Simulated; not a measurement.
# YPO4 (I4_1/amd): the host for defect calculations

Aim: the runs on the perfect crystal YPO4 (I4_1/amd) that a defect calculation needs first.

Program: an electronic-structure code. Level of theory: plane-wave PAW DFT, r2SCAN; relaxation of the host's cell and atoms, in the first sound run; inputs show where later runs differ. Results are calculated unless marked as measured.

Report form: the programs' logs are mostly left out.

### Step 1. The starting structure

Symmetry: I4_1/amd, No. 141, tetragonal system. Conventional cell: a = 6.890 Å, b = 6.890 Å, c = 6.024 Å, α = 90.00°, β = 90.00°, γ = 90.00°. Y has 8 O at 2.31 to 2.38 Å nearest. Nearest to P lie 4 O at 1.54 Å. O has 1 P at 1.54 Å and 2 Y at 2.31 to 2.38 Å nearest. Farther neighbours and most contacts between anions are not listed.

### Step 2. Host cell relaxation

Lattice and positions are set free, within the symmetry that the program keeps.

File cell/input.yaml:

```yaml
crystal:
  lattice:
    - [-3.4449219, 3.4449219, 3.0118727]
    - [3.4449219, -3.4449219, 3.0118727]
    - [3.4449219, 3.4449219, -3.0118727]
  atoms:
    - { symbol: "Y", position: [0.0, 0.0, 0.0] }
    - { symbol: "Y", position: [0.75, 0.25, 0.5] }
    - { symbol: P, position: [0.25, 0.75, 0.5] }
    - { symbol: P, position: [0.5, 0.5, 0.0] }
    - { symbol: O, position: [0.1664078, 0.34105498, 0.82535282] }
    - { symbol: O, position: [0.09105498, 0.76570216, 0.67464718] }
    - { symbol: O, position: [0.09105498, 0.4164078, 0.32535282] }
    - { symbol: O, position: [0.51570216, 0.34105498, 0.17464718] }
    - { symbol: O, position: [0.65894502, 0.48429784, 0.82535282] }
    - { symbol: O, position: [0.5835922, 0.90894502, 0.67464718] }
    - { symbol: O, position: [0.23429784, 0.90894502, 0.32535282] }
    - { symbol: O, position: [0.65894502, 0.8335922, 0.17464718] }
basis:
  ecutwfc: 500
  xc_grid: 2
hamiltonian:
  xc: r2scan
kpoints:
  mp_grid: { grid: [6, 6, 6] }
scf:
  occupations: { method: fixed }
  max_iter: 100
relax:
  f_tol: 0.005
  max_steps: 60
  cell: {}
output:
  forces: true
  stress: true
checkpoint:
  write: "../cell.run"
  compress: false
  write_wavefunctions: false
  write_every: 100000
```

Run with:

```bash
> dft run input.yaml --threads 4 --pin off --max-ram 7536MiB --backend cpu --events-out ev --progress --plain --runs-dir out
```

Wall time 15 s (4 threads of Intel Xeon Platinum 8488C (Sapphire Rapids), shared host); peak memory 0.85 GiB; 58 s of CPU time.

Relaxation path:

```tsv
step	energy less that of the first step (eV)	largest force component (eV/Å)	pressure (GPa)	volume (Å³)
1	0.0000	0.1170	1.01	142.97
2	-0.0018	0.0732	0.34	143.51
3	-0.0024	0.0108	0.03	143.56
4	-0.0024	0.0043	0.00	143.60
5*	-0.0028	0.0043	-0.01	143.60
```

Relaxation steps marked * repeat the geometry before them on a plane-wave basis chosen anew for their cell, so energy and pressure can jump there.

The run keeps the 16 symmetry operations that it works with, so distortions that break them were not tested.

```tsv
conventional cell, symmetrised	before	after	change
a (Å)	6.890	6.904	+0.2 %
b (Å)	6.890	6.904	+0.2 %
c (Å)	6.024	6.025	+0.0 %
volume (Å³/atom)	11.91	11.97	+0.4 %
```

This step gave:

```yaml
pressure: -0.007016 GPa
```

The relaxation ends with a largest force component of 0.0043 eV/Å and a pressure of -0.01 GPa.

### Step 3. Primitive cell on a dense mesh

A dense mesh gives the host's converged energy, against which the supercell's sampling is tested.

This step: plane-wave PAW DFT, r2SCAN; single point of the host's primitive cell on a dense mesh.

File dense/input.yaml:

```yaml
crystal:
  lattice:
    - [-3.4522199206, 3.4522199206, 3.0123975958]
    - [3.4522199206, -3.4522199206, 3.0123975958]
    - [3.4522199206, 3.4522199206, -3.0123975958]
  atoms:
    - { symbol: "Y", position: [0.0, 0.0, 0.0] }
    - { symbol: "Y", position: [0.75, 0.25, 0.5] }
    - { symbol: P, position: [0.25, 0.75, 0.5] }
    - { symbol: P, position: [0.5, 0.5, 0.0] }
    - { symbol: O, position: [0.1660583587, 0.3407058464, 0.8253525122] }
    - { symbol: O, position: [0.0907058464, 0.7653533342, 0.6746474878] }
    - { symbol: O, position: [0.0907058464, 0.4160583587, 0.3253525122] }
    - { symbol: O, position: [0.5153533342, 0.3407058464, 0.1746474878] }
    - { symbol: O, position: [0.6592941536, 0.4846466658, 0.8253525122] }
    - { symbol: O, position: [0.5839416413, 0.9092941536, 0.6746474878] }
    - { symbol: O, position: [0.2346466658, 0.9092941536, 0.3253525122] }
    - { symbol: O, position: [0.6592941536, 0.8339416413, 0.1746474878] }
basis:
  ecutwfc: 500
  xc_grid: 2
hamiltonian:
  xc: r2scan
kpoints:
  mp_grid: { grid: [6, 6, 6] }
scf:
  occupations: { method: fermi_dirac, width: 0.01 }
  max_iter: 80
```

Elapsed: 3.4 s, on 4 threads; peak memory 0.82 GiB.

### Step 4. Self-consistent run

This step: plane-wave PAW DFT, r2SCAN; single point of the defect-free supercell, a test of its k-points.

System of this step: YPO4 (I4_1/amd). The cell holds 48 atoms: 8 Y, 8 P and 32 O. Cell: a = 9.163 Å, b = 9.163 Å, c = 9.764 Å, α = 57.8°, β = 57.8°, γ = 64.4°.

File pristine.sampling/input.yaml:

```yaml
crystal:
  lattice:
    - [0.0, 6.9044398412, 6.0247951915]
    - [6.9044398412, 0.0, 6.0247951915]
    - [6.9044398412, 6.9044398412, 0.0]
  atoms:
    - { symbol: "Y", position: [0.0, 0.0, 0.0] }
    - { symbol: "Y", position: [0.25, 0.25, 0.25] }
    - { symbol: "Y", position: [0.5, 0.5, 0.5] }
    - { symbol: "Y", position: [0.75, 0.75, 0.75] }
    - { symbol: "Y", position: [0.125, 0.625, 0.875] }
    - { symbol: "Y", position: [0.375, 0.875, 0.125] }
    - { symbol: "Y", position: [0.625, 0.125, 0.375] }
    - { symbol: "Y", position: [0.875, 0.375, 0.625] }
    - { symbol: P, position: [0.125, 0.625, 0.375] }
    - { symbol: P, position: [0.375, 0.875, 0.625] }
    - { symbol: P, position: [0.625, 0.125, 0.875] }
    - { symbol: P, position: [0.875, 0.375, 0.125] }
    - { symbol: P, position: [0.0, 0.0, 0.5] }
    - { symbol: P, position: [0.25, 0.25, 0.75] }
    - { symbol: P, position: [0.5, 0.5, 0.0] }
    - { symbol: P, position: [0.75, 0.75, 0.25] }
[... 28 atom lines left out ...]
    - { symbol: O, position: [0.2423233329, 0.4169708207, 0.7576766671] }
    - { symbol: O, position: [0.4923233329, 0.6669708207, 0.0076766671] }
    - { symbol: O, position: [0.7423233329, 0.9169708207, 0.2576766671] }
    - { symbol: O, position: [0.9923233329, 0.1669708207, 0.5076766671] }
basis:
  ecutwfc: 500
  xc_grid: 2
hamiltonian:
  xc: r2scan
kpoints:
  mp_grid: { grid: [1, 1, 1] }
scf:
  occupations: { method: fermi_dirac, width: 0.01 }
  max_iter: 80
```

Elapsed: 2.8 s, on 4 threads; peak memory 1 GiB.

Numbers from this step:

| Quantity | Value |
| --- | --- |
| energy over dense mesh | -0.004030 eV/atom |

### Step 5. Defect free supercell relaxed from its symmetric sites

This cell, the one that will hold the defects, is built from the relaxed host. Its coarser k-points can move the atoms a little, so it is relaxed from the symmetric sites, as the reference for the test of stability.

This step: plane-wave PAW DFT, r2SCAN; relaxation of the defect-free supercell from its symmetric sites.

pristine.symmetric/input.yaml, as its differences from pristine.sampling/input.yaml of step 4:

```diff
@@ -64 +64,12 @@
   max_iter: 80
+output:
+  forces: true
+relax:
+  f_tol: 0.01
+  max_steps: 60
+  escape_saddle: false
+checkpoint:
+  write: "../pristine.symmetric.run"
+  compress: false
+  write_wavefunctions: false
+  write_every: 100000
```

Elapsed: 8.5 s, on 4 threads; peak memory 1.1 GiB.

No atom moved by 0.005 Å in the relaxation.

### Step 6. Defect free supercell relaxed from displaced atoms

This step: plane-wave PAW DFT, r2SCAN; relaxation of the defect-free supercell from random displacements, a test of the host's stability.

pristine.rattled/input.yaml, as its differences from pristine.symmetric/input.yaml of step 5:

```diff
@@ -68,6 +68,6 @@
   f_tol: 0.01
-  max_steps: 60
-  escape_saddle: false
+  max_steps: 120
+  random_displacement: { amplitude: 0.08, seed: 57 }
 checkpoint:
-  write: "../pristine.symmetric.run"
+  write: "../pristine.rattled.run"
   compress: false
```

Wall time 19 s (4 threads); peak memory 1.1 GiB; 69 s of CPU time.

Step by step:

```tsv
step	energy less that of the first step (eV)	largest force component (eV/Å)
1	0.0000	8.4836
2	-3.1249	5.1933
3	-4.8140	0.0615
4	-4.8140	0.0615
5	-4.8154	0.0014
6	-4.8154	0.0014
```

The relaxation ends 100 meV an atom lower than the displaced start, with a largest force component of 0.0014 eV/Å.

### Step 7. What came out

- primitive cell vectors, lengths: 5.737, 5.737, 5.737 Å
- supercell relaxed in its symmetry less the displaced and relaxed one: 0.000 eV
- energy an atom at the zone centre alone less that on the dense mesh: -0.004 eV

What this shows: Step 2: The cell grew by 0.4 % in volume. Step 6: The energy fell by 4.815 eV from the randomly displaced start; the atoms end within 0.005 Å of the sites as typed, once the mean shift is taken out. The displaced cell ends within 0.01 eV of the symmetric one relaxed in its symmetry, so no lower structure shows in this supercell. All at zero temperature.

[Logs are printed without paths, hosts, clocks, repeated set-up lines and the standing remarks that a program may print on its own settings, such as how far it seeks lower states.]

[Hosts, paths, dates, database ids (printed as entryN), source tags and the programs' standing remarks are cut or masked in the printed files.]

[Runs of the host that timed out are not shown.]

[For some hosts the program warned that the k-mesh of the response run may be too coarse for force constants and the static dielectric constant; such warnings are not always shown.]
